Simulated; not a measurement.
Computed results, one entry a study. Some values are withheld and marked by numbers in brackets.

```json
{"subject": "Angle-resolved view of monolayer ZrS3", "lattice_ang": [[5.0251, 0.0, -0.0], [0.0, 3.5701, 0.0], [-0.0, 0.0, 20.912]], "atoms": [["S", 0.9283, 0.25, 0.6399], ["S", 0.3424, 0.25, 0.6398], ["Zr", 0.1353, 0.75, 0.5656], ["S", 0.6353, 0.75, 0.5236], ["S", 0.1353, 0.25, 0.4764], ["Zr", 0.6353, 0.25, 0.4344], ["S", 0.4281, 0.75, 0.3602], ["S", 0.8423, 0.75, 0.3601]], "method": "DFT, PBEsol, plane-wave PAW, default files, scalar-relativistic", "program": "unnamed code", "settings_of_one_run": "cutoff 420 eV, 6×8×1 k-mesh, Fermi-Dirac occupations, smearing width 0.02 eV, photon energies (21.2, 100, 900, 1486.7, 8047.8) eV, gaussian fwhm 0.35 eV, lorentzian fwhm at zero 0.1 eV, lorentzian slope 0.08 eV per eV, sample temperature 20 K, light linear, analyser angle 30 deg from the beam (unpolarised) or the polarisation (linear), emission gaussian fwhm 0.2 eV, DOS method Gaussian, spectral half width 0.05 eV, supercell matrix ([1, 0, 0], [0, 1, 0], [0, 0, 1]), primitive lattice ([5.025114, 0.0, 0.0], [0.0, 3.570093, 0.0], [0.0, 0.0, 20.912011]) Å, paw", "cost": "2 runs, 73 s in all on 2 threads of Arm Neoverse V1, shared host (the runs of this entry)", "notes": "The program’s warnings: gradients without spin orbit and xc potential rough in thin density. At 1486.7 eV the valence spectrum has its highest listed peaks within 13 eV at 0.9 eV (S 3p), 3.9 eV (S 3p), 10.7 eV (S 3s) and 11.6 eV (S 3s), and the deeper Zr 4p line at 26.5 eV is higher still (without the spin–orbit splitting that a measurement shows). The affinity uses the Kohn–Sham gap, which is too small, so the true affinity is lower and the true ionisation potential usually higher.", "results": {"ionisation_potential": "[1]", "electron_affinity_kohn_sham": "4.97 eV"}}
```

Fill in the bracketed values.

[1] ionisation potential (ZrS3): 5.87 eV. The valence top of monolayer ZrS3 lies 5.87 eV below the vacuum and the lowest empty level 4.97 eV.

[Logs are printed without paths, hosts, clocks, repeated set-up lines and the standing remarks that a program may print on its own settings, such as how far it seeks lower states.]

[Hosts, paths, dates, database ids (printed as entryN), source tags and the programs' standing remarks are cut or masked in the printed files.]

[Maps of the electrostatic potential energy from the program leave out the sawtooth potential of an applied field or a dipole correction, so their vacuum need not be flat; work functions include it.]
